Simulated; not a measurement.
**H_i (bond centre, by F) (−1) in a 80-atom cell of BaLiF3 (Pm-3m)**

Aim: the structure, spin and electronic states of H_i (bond centre, by F) in BaLiF3 (Pm-3m) with charge −1. The model is a cell of 80 host atoms with 1 H put in.

Program: an electronic-structure code. Level of theory: plane-wave PAW DFT, PBEsol and r2SCAN; relaxation and single points of a defect supercell at fixed charge in a uniform background. Results are calculated unless marked as measured.

Most raw output is cut from this account.

## (1) Set-up

The cell holds 81 atoms: 16 Ba, 16 Li, 48 F and 1 H. Cell: a = 11.197 Å, b = 11.197 Å, c = 11.197 Å, α = 60.0°, β = 60.0°, γ = 60.0°. It derives from BaLiF3 (space group Pm-3m). Nearest the centre at fractional (0.438, 0.312, 0.812): H81 at 0.00 Å, F55 at 0.99 Å, Li14 at 0.99 Å, F49 at 2.21 Å, F77 at 2.21 Å, F40 at 2.21 Å, F8 at 2.21 Å, F26 at 2.97 Å. The cell carries charge −1.

Screening for the image-charge correction: ε∞ = 2.69, ε0 = 15.66, from a response run on this crystal (DFPT, PBEsol) at that run's own cell.

The cell's shortest repeat is 11.2 Å.

## (2) Geometry, PBEsol

Each atom starts 0.05 Å or so off its site in a random direction: a symmetric start keeps its symmetry, and would miss off-centre moves and Jahn–Teller distortions. Forces are taken at one point at (¼, ¼, ¼). The cell holds 1 electron more than the neutral one, with a uniform background that keeps it neutral on the whole.

qm1.relax/input.yaml reads:

```yaml
crystal:
  lattice:
    - [0.0, 3.95861044, 3.95861044]
    - [3.95861044, 0.0, 3.95861044]
    - [3.95861044, 3.95861044, 0.0]
  atoms:
    - { symbol: Ba, position: [0.0, 0.0, 0.0] }
    - { symbol: Ba, position: [0.5, 0.5, 0.5] }
    - { symbol: Li, position: [0.25, 0.25, 0.25] }
    - { symbol: Li, position: [0.75, 0.75, 0.75] }
    - { symbol: F, position: [0.0, 0.5, 0.5] }
    - { symbol: F, position: [0.5, 0.0, 0.0] }
    - { symbol: F, position: [0.0, 0.0, 0.5] }
    - { symbol: F, position: [0.5, 0.5, 0.0] }
    - { symbol: F, position: [0.0, 0.5, 0.0] }
    - { symbol: F, position: [0.5, 0.0, 0.5] }
  supercell: [2, 2, 2]
  defects: [{ interstitial: { symbol: H, position: [0.4375, 0.3125, 0.8125] } }]
total_charge: -1
basis:
  ecutwfc: 420
  xc_grid: 2
hamiltonian:
  xc: pbesol
kpoints:
  mp_grid: { grid: [1, 1, 1], shift: [0.25, 0.25, 0.25] }
scf:
  occupations: { method: fixed }
  max_iter: 80
output:
  forces: true
  charged_corrections: { epsilon: 2.69, static_epsilon: 15.66 }
relax:
  f_tol: 0.02
  max_steps: 80
  random_displacement: { amplitude: 0.05, seed: 8340 }
checkpoint:
  write: "../qm1.relax.run"
  compress: false
  write_wavefunctions: true
  write_every: 100000
```

On the command line:

```
dft run input.yaml --threads 4 --pin off --max-ram 7536MiB --backend cpu --events-out ev --progress --plain --runs-dir out
```

Wall time 3.4 min (4 threads of Arm Neoverse V2, shared host); peak memory 2.2 GiB.

The steps of the relaxation:

| step | energy less that of the first step (eV) | largest force component (eV/Å) |
| --- | --- | --- |
| 1 | 0.0000 | 13.5230 |
| 2 | -2.1090 | 7.8778 |
| 3 | -4.0226 | 2.6819 |
| 4 | -4.9386 | 2.9223 |
| 5 | -6.0923 | 2.3468 |
| 6 | -7.0992 | 1.5490 |
| 7 | -7.5623 | 1.5773 |
| 8 | -7.9946 | 0.9957 |
| 9 | -8.2987 | 0.6095 |
| 10 | -8.5184 | 0.2899 |
| 11 | -8.6367 | 0.1065 |
| 12 | -8.6581 | 0.0184 |
| 13 | -8.6581 | 0.0185 |

The atoms that moved most (Å, from the sites as typed, ahead of the random displacement, the mean shift of all atoms taken out):

| atom | dx | dy | dz | length |
| --- | --- | --- | --- | --- |
| H81 | -0.599 | -1.500 | -0.003 | 1.615 |
| F55 | -0.064 | 0.611 | 0.001 | 0.614 |
| F40 | 0.533 | -0.055 | -0.002 | 0.536 |
| Li14 | -0.169 | -0.139 | 0.000 | 0.219 |
| F60 | -0.148 | 0.048 | 0.003 | 0.156 |
| F49 | 0.121 | 0.075 | 0.000 | 0.142 |
| Ba12 | -0.017 | -0.013 | -0.129 | 0.131 |
| F26 | 0.065 | 0.109 | -0.001 | 0.127 |

The largest force component ends at 0.0185 eV/Å, within the tolerance of 0.02 eV/Å. The energy fell by 8.66 eV, counted from the randomly displaced start.

Neighbours of H81 at the end:

| atom | distance (Å) |
| --- | --- |
| Li14 | 1.966 |
| F55 | 2.159 |
| F40 | 2.188 |
| Ba71 | 2.200 |
| Ba12 | 2.200 |
| F59 | 2.538 |
| F36 | 2.579 |
| Li53 | 2.774 |

## (3) Single point

Defect states can disperse in a cell of this size, so the energy is taken again at a 2×2×2 shifted mesh, on the relaxed structure. This run also reports how far each state near the gap is spread.

The sampling is now a 2×2×2 shifted mesh.

qm1.point/input.yaml reads:

```yaml
crystal:
  checkpoint: "../qm1.relax.run"
  host: checkpoint
total_charge: -1
basis:
  ecutwfc: 420
  xc_grid: 2
hamiltonian:
  xc: pbesol
kpoints:
  mp_grid: { grid: [2, 2, 2], shift: [0.5, 0.5, 0.5] }
scf:
  occupations: { method: fermi_dirac, width: 0.01 }
  max_iter: 80
output:
  forces: true
  eigenvalues: true
  charged_corrections:
    epsilon: 2.69
    static_epsilon: 15.66
    defect_position: [0.4375, 0.3125, 0.8125]
  eigenstates: { localisation: true }
  populations: true
  band_densities: [{ bands: [v1, v1] }, { bands: [c1, c1] }]
  write_density: true
  write_potential: true
  volumetric_format: npy
checkpoint:
  read: "../qm1.relax.run"
  write: "../qm1.point.run"
  compress: false
  write_wavefunctions: false
  write_every: 100000
```

Elapsed: 1.9 min, on 4 threads; peak memory 5.7 GiB; 7 min of CPU time.

Under PBEsol at a 2×2×2 shifted mesh the largest force component on this structure is 0.03 eV/Å.

States next to the filling edge at the first k-point, on the run's own zero (eigenstates.tsv). The participation number counts the atoms that a state is spread over, of 81; bands count from 0.

| spin | band | energy (eV) | occupation | participation | largest share on | share |
| --- | --- | --- | --- | --- | --- | --- |
| both | 267 | 5.005 | 2.00 | 26.0 | F55 | 0.10 |
| both | 268 | 5.028 | 2.00 | 15.0 | F49 | 0.16 |
| both | 269 | 5.076 | 2.00 | 8.9 | F26 | 0.23 |
| both | 270 | 5.118 | 2.00 | 9.1 | F49 | 0.24 |
| both | 271 | 5.388 | 2.00 | 4.9 | F60 | 0.29 |
| both | 272 | 9.032 | 2.00 | 2.5 | H81 | 0.62 |
| both | 273 | 11.842 | 0.00 | 44.2 | Ba1 | 0.04 |
| both | 274 | 12.073 | 0.00 | 42.4 | Ba1 | 0.05 |
| both | 275 | 13.048 | 0.00 | 41.9 | Ba11 | 0.05 |
| both | 276 | 13.102 | 0.00 | 33.8 | Ba62 | 0.09 |
| both | 277 | 13.139 | 0.00 | 45.0 | Ba41 | 0.04 |

Under PBEsol at the first k-point of a 2×2×2 shifted mesh, the highest filled state is spread over 2 of 81 atoms, and the lowest empty one, 2.81 eV above it, is spread over 44 of 81 atoms.

Löwdin populations of the atoms near the centre, and their excess over far atoms of the same element, which can also hold differences between inequivalent host sites (the log counts sites from 0):

| atom | distance from the centre (Å) | electrons | excess |
| --- | --- | --- | --- |
| Li14 | 0.83 | 2.304 | -0.003 |
| F55 | 1.22 | 7.746 | -0.002 |
| H81 | 1.61 | 1.676 | - |
| F77 | 2.20 | 7.746 | -0.002 |
| F8 | 2.20 | 7.746 | -0.002 |
| F49 | 2.34 | 7.747 | -0.001 |
| F40 | 2.54 | 7.746 | -0.002 |
| Li53 | 2.91 | 2.301 | -0.006 |

Smooth density of the highest filled band in the ab plane at fractional z = 0.813, through the centre, with atoms of Li and F within 0.45 Å of it.

Ten steps, logarithmic in the rise over the least value, from '0' (0.00 Å⁻³) to '9' (0.12 Å⁻³), each cell a mean:
```
0000000100000000000000000000000
0000000000000000000000000000000
0000000000000000000000000000000
0000000000000000000000000000000
0000000000000000000000000000000
0000000000000000000000000000000
0000000000000000000000000000000
0012221000000000000000000000000
0023443100000000000000000000000
0024676300000000000000000000000
0002599400000000000000000000000
0000147740000000000000000000000
0000015751000000000000000000000
0000000122321000000000000000000
0001101356653100000000000000000
0001342257776310000000000000000
0011256436776301000000000000000
0024445753565236400000000000001
2025776576233148775310000000001
0014688646410015698531000000000
0002467643420000167642100000000
0000134431110000023432100000000
0000001110000000001110000000000
0000001100000000000000000000000
```
Columns run along a (11.2 Å), rows up along b (11.2 Å). Atoms in or near the plane, at fractional coordinates: Li at (0.38, 0.37), F at (0.21, 0.54), F at (0.54, 0.21).

Smooth density of the lowest empty band in the ab plane at fractional z = 0.813, through the centre, with atoms of Li and F within 0.45 Å of it.

Values in units of 1e-2 Å⁻³, 13 rows by 16 columns, each cell a mean:
```
0.1 0.3 0.4 0.1 0.0 0.0 0.0 0.0 0.1 0.3 0.4 0.1 0.0 0.0 0.0 0.0
0.0 0.3 0.9 0.6 0.1 0.0 0.0 0.0 0.0 0.3 0.9 0.7 0.1 0.0 0.0 0.0
0.0 0.0 0.6 1.0 0.1 0.0 0.0 0.0 0.0 0.0 0.7 1.1 0.2 0.0 0.0 0.0
0.0 0.0 0.1 0.2 0.5 0.9 0.3 0.1 0.0 0.1 0.2 0.2 0.6 1.0 0.3 0.1
0.1 0.0 0.0 0.1 0.3 0.9 0.7 0.3 0.1 0.0 0.1 0.2 0.4 1.0 0.8 0.3
0.1 0.0 0.1 0.1 0.0 0.1 0.2 0.2 0.1 0.0 0.0 0.0 0.0 0.1 0.2 0.2
0.1 0.1 0.1 0.1 0.0 0.0 0.0 0.0 0.1 0.2 0.1 0.1 0.0 0.0 0.0 0.0
0.1 0.3 0.4 0.2 0.0 0.0 0.0 0.0 0.1 0.3 0.6 0.3 0.0 0.0 0.0 0.0
0.0 0.1 0.7 0.7 0.1 0.0 0.0 0.0 0.0 0.1 0.8 1.0 0.2 0.0 0.0 0.0
0.0 0.0 0.2 0.4 0.2 0.2 0.1 0.0 0.1 0.0 0.2 0.5 0.2 0.3 0.1 0.0
0.0 0.0 0.1 0.1 0.5 0.9 0.4 0.1 0.2 0.1 0.1 0.2 0.5 1.2 0.7 0.2
0.1 0.0 0.0 0.0 0.1 0.3 0.4 0.3 0.1 0.0 0.0 0.1 0.1 0.3 0.5 0.4
0.0 0.1 0.0 0.0 0.0 0.0 0.1 0.1 0.0 0.1 0.0 0.0 0.0 0.0 0.1 0.1
```
Columns run along a (11.2 Å), rows up along b (11.2 Å). Atoms in or near the plane, at fractional coordinates: Li at (0.38, 0.37), F at (0.21, 0.54), F at (0.54, 0.21).

Valence density in the ab plane at fractional z = 0.813, through the centre, with atoms of Li and F within 0.45 Å of it. It is the smooth field of the valence electrons, not physical close to the nuclei.

Ten steps, logarithmic in the rise over the least value, from '0' (0.0 e/Å³) to '9' (6.8 e/Å³), each cell a mean:
```
7520136764102467631014665211357
5421013554222245531002455323235
2211011222123212221001233224411
0011333210001210001233221111221
1002455542012343101355543112343
4212466664213566411356665312466
5311356665312467631246666521356
4310135665421245531024566531134
2111223444310012321001344421001
0013565322111110000011112211110
2113689741012332100134321002343
5211489963013565310136663102466
7420146753102467531025775311367
5420002332244245531002455322235
2211000001167512221001122213312
0011232100024410001233321001211
2013455431001122211345543101343
5213566653100246642356665312466
6422466665300258985346666531357
5421246665410036997424566531135
2210024555310013576421344431001
0000011222211111123210112211111
2100233310012332100112210001343
5311246642013566410124542101467
```
Columns run along a (11.2 Å), rows up along b (11.2 Å). Atoms in or near the plane, at fractional coordinates: Li at (0.38, 0.37), F at (0.21, 0.54), F at (0.54, 0.21).

## (4) Single point, r2SCAN

r2SCAN on the same structure is run to see how far the result rests on the functional, though not on the errors that semilocal functionals share; the sampling changes too, to one point at (¼, ¼, ¼), so differences hold both changes.

The sampling is now one point at (¼, ¼, ¼).

qm1.r2scan/input.yaml reads:

```yaml
crystal:
  checkpoint: "../qm1.relax.run"
  host: checkpoint
total_charge: -1
basis:
  ecutwfc: 500
  xc_grid: 2
hamiltonian:
  xc: r2scan
kpoints:
  mp_grid: { grid: [1, 1, 1], shift: [0.25, 0.25, 0.25] }
scf:
  occupations: { method: fermi_dirac, width: 0.01 }
  max_iter: 80
output:
  forces: true
  eigenvalues: true
  charged_corrections:
    epsilon: 2.69
    static_epsilon: 15.66
    defect_position: [0.4375, 0.3125, 0.8125]
checkpoint:
  write: "../qm1.r2scan.run"
  compress: false
  write_wavefunctions: false
  write_every: 100000
```

Run time: 40 s. Hardware: 4 threads; peak memory 2.9 GiB; 2.6 min of CPU time.

Under r2SCAN at one point at (¼, ¼, ¼) the largest force component on this structure is 0.16 eV/Å, so it isn't at rest in these settings. Filled and empty levels lie 3.37 eV apart, against 2.84 eV under PBEsol at the same k-points.

## (5) A twin run

The same structure is run with another model, to see what that does to the forces and levels; the change is named below.

qm1.try0/input.yaml reads:

```yaml
crystal:
  lattice:
    - [0.0, 7.91722089, 7.91722089]
    - [7.91722089, 0.0, 7.91722089]
    - [7.91722089, 7.91722089, 0.0]
  atoms:
    - { symbol: Ba, position: [9.345e-05, -0.00170907, 0.00238314] }
    - { symbol: Ba, position: [0.2529889, 0.25130166, 0.24685448] }
[... 5 atom lines left out ...]
    - { symbol: F, position: [0.25108145, 0.24900593, -0.00215085] }
[... 5 atom lines left out ...]
    - { symbol: Li, position: [0.37701346, 0.37280232, 0.85557925] }
[... 11 atom lines left out ...]
    - { symbol: F, position: [0.25280226, 0.49687739, 0.01116508] }
[... 13 atom lines left out ...]
    - { symbol: F, position: [0.21287064, 0.53677945, 0.78037664] }
    - { symbol: Ba, position: [0.50099612, -0.00487615, 0.00572933] }
[... 7 atom lines left out ...]
    - { symbol: F, position: [0.49723586, 0.25258287, 0.01243798] }
[... 2 atom lines left out ...]
    - { symbol: Ba, position: [0.75501393, 0.24921594, 0.75147264] }
    - { symbol: Li, position: [0.62370091, 0.12628082, 0.63113434] }
[... 1 atom line left out ...]
    - { symbol: F, position: [0.54283109, 0.20713051, 0.7845039] }
[... 15 atom lines left out ...]
    - { symbol: Ba, position: [0.50825652, 0.50686818, 0.49001373] }
[... 5 atom lines left out ...]
    - { symbol: F, position: [0.50053368, 0.49877004, 0.74801239] }
[... 3 atom lines left out ...]
    - { symbol: H, position: [0.38050878, 0.36894187, 0.68023832] }
  host:
    repeats: [2, 2, 2]
    atoms:
      - { symbol: Ba, position: [0.0, 0.0, 0.0] }
      - { symbol: Ba, position: [0.5, 0.5, 0.5] }
      # ... 8 more atoms of the perfect host
total_charge: -1
basis:
  ecutwfc: 420
  xc_grid: 2
hamiltonian:
  xc: pbesol
  pseudopotentials: { kind: nc }
kpoints:
  mp_grid: { grid: [1, 1, 1], shift: [0.25, 0.25, 0.25] }
scf:
  occupations: { method: fixed }
  n_extra_bands: 32
  max_iter: 80
output:
  forces: true
  eigenvalues: true
  charged_corrections:
    epsilon: 2.69
    static_epsilon: 15.66
    defect_position: [0.4375, 0.3125, 0.8125]
accuracy: high
```

Elapsed: 22 s, on 4 threads; peak memory 1.9 GiB.

The change under test: accuracy = "high", scf.n_extra_bands = 32 and hamiltonian.pseudopotentials = {"kind": "nc"}. Keys that steer the run, such as step limits, occupations and the start, can differ too, as the input shows.

With another functional, other potentials or another cell content the total energies don't compare. The largest force component is 0.459 eV/Å, against 0.018 at the end of the first run.

From the caveats of place-levels on the PBEsol run of this state at a 2×2×2 shifted mesh, each cut to its opening words:

- charge −1: the far atoms show a dipole or second moment of the defect's charge, for which the correction takes or leaves out 0.118 eV: further moments aren't read, and [...]
- charge −1: its displacements don't fall off away from the defect: farther atoms stand 0.02 Å off the host's places

## (6) Outcome

```yaml
charge: −1
total_moment: none, the run has no spin polarisation
energy_gained_in_the_first_finished_relaxation_of_this_state_as_set_up: 8.66 eV, from the start as set up
largest_displacement_from_the_places_given_at_the_start_pbesol: 1.62 Å
neighbours_of_h81_pbesol: Li 1.97, F 2.16, F 2.19, Ba 2.20, Ba 2.20, F 2.54, F 2.58 Å
correction_by_place_levels_image_charge_and_alignment_pbesol: 0.18 eV
highest_filled_state_at_the_first_k_point: spread over 2 of 81 atoms
lowest_empty_state_at_the_first_k_point: 2.81 eV above it, spread over 44 of 81 atoms
```

What this shows: At charge −1 the cell relaxes by 8.66 eV from its start (a figure that depends in part on that start) in its first finished relaxation; after the last one (PBEsol) atoms stand up to 1.62 Å from the places given at the start; at the first k-point the highest filled state is spread over 2 of 81 atoms and the lowest empty one lies 2.81 eV above it. place-levels (PBEsol) holds charge −1 at 0 μB, and puts (0/−1) at 4.29 eV (no change of the lowest state) above the valence top, with a gap of 6.62 eV. The energy fell by 8.658 eV from the randomly displaced start; against the sites as typed, H81 ends farthest off, by 1.62 Å, once the mean shift is taken out. H81 ends 1.61 Å from where it was put, so the defect's name tells the start alone. Against a neutral run at the same places, place-levels reads the difference in charge as narrow (0.92 Å where it is widest against the cell, wide from 1.58 Å); the carrier so read can be that of either run. Limits: PBEsol makes the gap too small and tends to spread out bound carriers; spin–orbit coupling, which can matter with heavy atoms, is left out.

[Logs are printed without paths, hosts, clocks, repeated set-up lines and the standing remarks that a program may print on its own settings, such as how far it seeks lower states.]

[Hosts, paths, dates, database ids (printed as entryN), source tags and the programs' standing remarks are cut or masked in the printed files.]

[A defect's name tells the site on which it was built; relaxed atoms can leave that site.]

[For some hosts the program warned that the k-mesh of the response run may be too coarse for force constants and the static dielectric constant; such warnings are not shown here.]
